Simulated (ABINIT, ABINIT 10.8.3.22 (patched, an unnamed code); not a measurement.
# Quasiparticle gap of RbBr (Fm-3m) in ABINIT

How does a plane-wave GW calculation on RbBr (Fm-3m) run from the first input to the gap?

Main program and level: ABINIT 10.8.3.22 (patched build); PBE and many-body steps on it, plane waves.

Most raw output is cut from this account.

The database entry behind the starting cell differs from later determinations by our own check (about 0.5 % short), so it need not match the best structure at ambient conditions.

## Step 1: The starting structure

Symmetry: Fm-3m, No. 225, cubic system. Conventional cell: a = 6.854 Å, b = 6.854 Å, c = 6.854 Å, α = 90.00°, β = 90.00°, γ = 90.00°. Nearest to Rb lie 6 Br at 3.43 Å. Nearest to Br lie 6 Rb at 3.43 Å. Farther neighbours and most contacts between anions are not listed.

The cell and positions come from the Crystallography Open Database and are kept as given unless a step says otherwise.

## Step 2: Ground state

This step: ABINIT 10.8.3.22 (patched build); DFT, PBE, plane waves, norm-conserving pseudopotentials.

The ground-state density comes first.

The input, run.abi:

```
acell 3*1.0 Angstrom
rprim 
  0.000000000000 3.427000000000 3.427000000000
  3.427000000000 0.000000000000 3.427000000000
  3.427000000000 3.427000000000 -0.000000000000
ntypat 2
znucl 37 35
natom 2
typat 1 2
xred 
  0.000000000000 0.000000000000 0.000000000000
  0.500000000000 0.500000000000 0.500000000000
pp_dirpath "pseudos"
pseudos "Rb.upf, Br.upf"
ecut 19
ngkpt 6 6 6
nshiftk 1
shiftk 0 0 0
kptopt 1
chksymbreak 0
nband 13
occopt 1
tolvrs 1e-10
nstep 60
prtwf 0
optforces 0
optstress 0
indata_prefix "in"
outdata_prefix "out"
tmpdata_prefix "tmp"
```

Command:

```bash
$ abinit run.abi > log
```

Run time: 10 s. Hardware: 1 MPI rank of Arm Neoverse V2, shared host; peak memory 0.07 GiB.

Numbers from this step:

```
total energy               : -1168.4050 eV
gap                        : 4.364 eV
k of the valence top       : 0, 0, 0
k of the conduction bottom : 0, 0, 0
least direct gap           : 4.364 eV
```

The gap is direct, at Γ.

## Step 3: Bands along the symmetry lines

Levels along a band path, at the cheap level, show where the edges lie and whether the meshes to come will hold them.

The input, run.abi:

```
acell 3*1.0 Angstrom
rprim 
  0.000000000000 3.427000000000 3.427000000000
  3.427000000000 0.000000000000 3.427000000000
  3.427000000000 3.427000000000 -0.000000000000
ntypat 2
znucl 37 35
natom 2
typat 1 2
xred 
  0.000000000000 0.000000000000 0.000000000000
  0.500000000000 0.500000000000 0.500000000000
pp_dirpath "pseudos"
pseudos "Rb.upf, Br.upf"
ecut 19
iscf -2
irdden 1
kptopt 0
nkpt 50
kpt 
  0.00000000 0.00000000 0.00000000
  0.06250000 0.00000000 0.06250000
  0.12500000 0.00000000 0.12500000
  0.18750000 0.00000000 0.18750000
  0.25000000 0.00000000 0.25000000
  0.31250000 0.00000000 0.31250000
  0.37500000 0.00000000 0.37500000
  0.43750000 0.00000000 0.43750000
  0.50000000 0.00000000 0.50000000
  0.51562500 0.03125000 0.51562500
  0.53125000 0.06250000 0.53125000
  0.54687500 0.09375000 0.54687500
  0.56250000 0.12500000 0.56250000
  0.57812500 0.15625000 0.57812500
  0.59375000 0.18750000 0.59375000
  0.60937500 0.21875000 0.60937500
  0.62500000 0.25000000 0.62500000
  0.37500000 0.37500000 0.75000000
  0.32812500 0.32812500 0.65625000
  0.28125000 0.28125000 0.56250000
  0.23437500 0.23437500 0.46875000
  0.18750000 0.18750000 0.37500000
  0.14062500 0.14062500 0.28125000
  0.09375000 0.09375000 0.18750000
  0.04687500 0.04687500 0.09375000
  0.00000000 0.00000000 0.00000000
  0.06250000 0.06250000 0.06250000
  0.12500000 0.12500000 0.12500000
  0.18750000 0.18750000 0.18750000
  0.25000000 0.25000000 0.25000000
  0.31250000 0.31250000 0.31250000
  0.37500000 0.37500000 0.37500000
  0.43750000 0.43750000 0.43750000
  0.50000000 0.50000000 0.50000000
  0.50000000 0.46875000 0.53125000
  0.50000000 0.43750000 0.56250000
  0.50000000 0.40625000 0.59375000
  0.50000000 0.37500000 0.62500000
  0.50000000 0.34375000 0.65625000
  0.50000000 0.31250000 0.68750000
  0.50000000 0.28125000 0.71875000
  0.50000000 0.25000000 0.75000000
  0.50000000 0.21875000 0.71875000
  0.50000000 0.18750000 0.68750000
  0.50000000 0.15625000 0.65625000
  0.50000000 0.12500000 0.62500000
  0.50000000 0.09375000 0.59375000
  0.50000000 0.06250000 0.56250000
  0.50000000 0.03125000 0.53125000
  0.50000000 0.00000000 0.50000000
istwfk *1
nband 15
nbdbuf 2
tolwfr 1e-08
nstep 40
prtwf 0
prtvol 0
indata_prefix "in"
outdata_prefix "out"
tmpdata_prefix "tmp"
```

Command:

```bash
$ abinit run.abi > log
```

Elapsed: 19 s, on 1 MPI rank; peak memory 0.08 GiB.

This step gave:

```
gap                        : 4.364 eV
k of the valence top       : 0, 0, 0
k of the conduction bottom : 0, 0, 0
least direct gap           : 4.364 eV
```

The gap is 4.364 eV, as in the run before at this level.

The electronic bands at the labelled points (eV, zero at the top of the highest filled band; v1 is the highest filled band, c1 the lowest empty one):

```csv
point,v4,v3,v2,v1,c1,c2,c3,c4
Γ,-8.50,0.00,0.00,0.00,4.36,7.29,7.29,7.29
halfway,-8.49,-0.60,-0.10,-0.10,5.72,6.25,8.62,8.76
X,-8.57,-0.47,-0.16,-0.16,5.62,7.13,9.20,9.21
halfway,-8.56,-0.46,-0.26,-0.19,5.82,7.40,8.82,9.28
U,-8.53,-0.49,-0.41,-0.26,6.35,8.13,8.16,8.86
jump to K,-8.53,-0.49,-0.41,-0.26,6.35,8.13,8.16,8.86
halfway,-8.46,-0.67,-0.28,-0.15,6.03,6.98,8.06,8.80
Γ,-8.50,0.00,0.00,0.00,4.36,7.29,7.29,7.29
halfway,-8.47,-0.56,-0.18,-0.18,5.63,7.15,8.01,8.01
L,-8.45,-0.99,-0.35,-0.35,6.82,7.72,9.49,9.49
halfway,-8.48,-0.76,-0.35,-0.33,6.98,7.42,8.88,9.00
W,-8.48,-0.49,-0.35,-0.35,7.09,7.09,8.27,8.62
halfway,-8.52,-0.44,-0.33,-0.22,6.02,7.60,8.43,9.14
X,-8.57,-0.47,-0.16,-0.16,5.62,7.13,9.20,9.21
```

## Step 4: Empty states on the mesh, 4×4×4 mesh, 150 bands

The sums over transitions need many empty states on a uniform mesh; this step solves for them.

The input, run.abi:

```
acell 3*1.0 Angstrom
rprim 
  0.000000000000 3.427000000000 3.427000000000
  3.427000000000 0.000000000000 3.427000000000
  3.427000000000 3.427000000000 -0.000000000000
ntypat 2
znucl 37 35
natom 2
typat 1 2
xred 
  0.000000000000 0.000000000000 0.000000000000
  0.500000000000 0.500000000000 0.500000000000
pp_dirpath "pseudos"
pseudos "Rb.upf, Br.upf"
ecut 19
ngkpt 4 4 4
nshiftk 1
shiftk 0 0 0
kptopt 1
chksymbreak 0
iscf -2
irdden 1
istwfk *1
nband 150
nbdbuf 12
tolwfr 1e-09
nstep 60
prtvol 0
indata_prefix "in"
outdata_prefix "out"
tmpdata_prefix "tmp"
```

Command:

```bash
$ abinit run.abi > log
```

The job ended after 69 s (1 MPI rank; peak memory 0.1 GiB).

This step gave:

- gap: 4.364 eV
- k of the valence top: 0, 0, 0
- k of the conduction bottom: 0, 0, 0
- least direct gap: 4.364 eV
- k points computed: 8
- lowest point of the top converged band, above the valence top: 74.3693 eV

On this mesh the gap is 4.364 eV.

## Step 5: Screening, 4×4×4 mesh, 138 bands, screening to 176.9 eV

The RPA dielectric matrix is built and inverted for each q.

This step: RPA screening on PBE, plane waves, norm-conserving pseudopotentials.

run.abi, as its differences from that of step 4:

```diff
@@ -20,10 +20,11 @@
 chksymbreak 0
-iscf -2
-irdden 1
 istwfk *1
-nband 150
-nbdbuf 12
-tolwfr 1e-09
-nstep 60
-prtvol 0
+occopt 1
+irdwfk 1
+optdriver 3
+nband 138
+ecuteps 6.5
+inclvkb 2
+awtr 1
+symchi 1
 indata_prefix "in"
```

Command:

```bash
$ abinit run.abi > log
```

Run time: 2 min. Hardware: 1 MPI rank; peak memory 0.57 GiB.

This step gave:

```
ε∞ with local fields, on this mesh, along the program's q direction : 2.358
the same without local fields                                       : 2.836
plasma frequency                                                    : 16.56 eV
plane waves in the screening matrix                                 : 411
```

Local fields lower ε∞ by 17 %.

## Step 6: Self-energy, 4×4×4 mesh, 138 bands, screening to 176.9 eV

The self-energy is evaluated for the states that the input lists, and the levels follow from it, in one-shot runs by the linearised quasiparticle equation.

This step: G0W0 on PBE, plane waves, norm-conserving pseudopotentials.

run.abi, as its differences from that of step 5:

```diff
@@ -23,8 +23,15 @@
 irdwfk 1
-optdriver 3
+optdriver 4
 nband 138
+gwcalctyp 0
+ecutsigx 19
+symsigma 1
+nkptgw 1
+kptgw 
+  0.0000000000 0.0000000000 0.0000000000
+bdgw 
+  6 12
 ecuteps 6.5
-inclvkb 2
-awtr 1
-symchi 1
+irdscr 1
+ppmodel 1
 indata_prefix "in"
```

Command:

```bash
$ abinit run.abi > log
```

The job ended after 51 s (1 MPI rank; peak memory 0.64 GiB).

Numbers from this step:

- G0W0 gap on the points computed: 6.723 eV
- starting gap on the mesh: 4.364 eV
- k of the valence top: 0, 0, 0
- k of the conduction bottom: 0, 0, 0
- Z at the valence top: 0.813
- Z at the conduction bottom: 0.868
- least direct G0W0 gap on the computed points: 6.723 eV

The gap on the mesh goes from 4.36 eV to 6.72 eV, a correction of +2.36 eV.

Limits: finite bands, cutoff and mesh; no spin-orbit coupling. v1 is the top filled band, c1 the lowest empty one. The levels before and after the correction (eV, zero at the valence-band top of each column):

```csv
,conduction bottom,valence top
Kohn-Sham,4.36,0.00
G0W0,6.72,0.00
```

|  | level | energy (eV) |
| --- | --- | --- |
| Kohn-Sham | Γ v3-v1 | 0.000 |
| Kohn-Sham | Γ c1 | 4.364 |
| Kohn-Sham | Γ c2-c4 | 7.285 |
| G0W0 | Γ v3-v1 | 0.000 |
| G0W0 | Γ c1 | 6.723 |
| G0W0 | Γ c2-c4 | 10.124 |

## Step 7: Where the time went

Times are wall times on 1 MPI rank of Arm Neoverse V2, shared host, good to a factor of about two.

```csv
step,time,share,memory (GiB)
ground state,10 s,4 %,0.07
bands along the symmetry lines,19 s,7 %,0.08
empty states on the mesh,69 s,26 %,0.1
screening,2 min,45 %,0.57
self-energy,51 s,19 %,0.64
```

## Step 8: Results

```json
{
 "PBE gap": "4.36 eV, direct",
 "G0W0 gap on the mesh": "6.72 eV",
 "GW settings": "4×4×4 mesh, 138 bands, screening to 176.9 eV, Godby-Needs plasmon pole",
 "known limits": "not at the basis limit; no spin-orbit coupling"
}
```

In words: G0W0 moves the gap on the mesh from 4.36 eV to 6.72 eV (+2.36 eV), with Z of 0.81 and 0.87 at the edges. Local fields lower the RPA ε∞ on this mesh from 2.84 to 2.36. Only 1 of the mesh's irreducible points was corrected, so a valley elsewhere could overtake. The dearest step here is «screening». Bands and cutoff are finite, so the gap is not at the basis limit. The miss can reach some tenths of an eV and take either sign; the mesh is an error of its own. In the G0W0 run levels were corrected at 1 k point alone, so a gap called «on the mesh» is the least over those, and an edge elsewhere would be missed. The many-body steps are scalar-relativistic: spin-orbit coupling is not in them.

[Paths, hosts, dates, memory and timing lines, banners, echoed tables and standing remarks are left out of the program output.]

[Logs are printed without paths, hosts, clocks, repeated set-up lines and the standing remarks that a program may print on its own settings, such as how far it seeks lower states.]

[Runs of the session that timed out or met a known fault of the program may be left out.]

[Hosts, paths, dates, database ids (printed as entryN), source tags and the programs' standing remarks are cut or masked in the printed files.]

[G0W0 gaps are taken among the corrected bands and points alone; a level outside them can change the order at an edge.]

[Where the unnamed code stands beside ABINIT at settings called matched, ABINIT's density can come from a denser mesh and the files from another edition; pairs whose starting gaps differed by over 0.03 eV were left out, so agreement reads better than it is.]
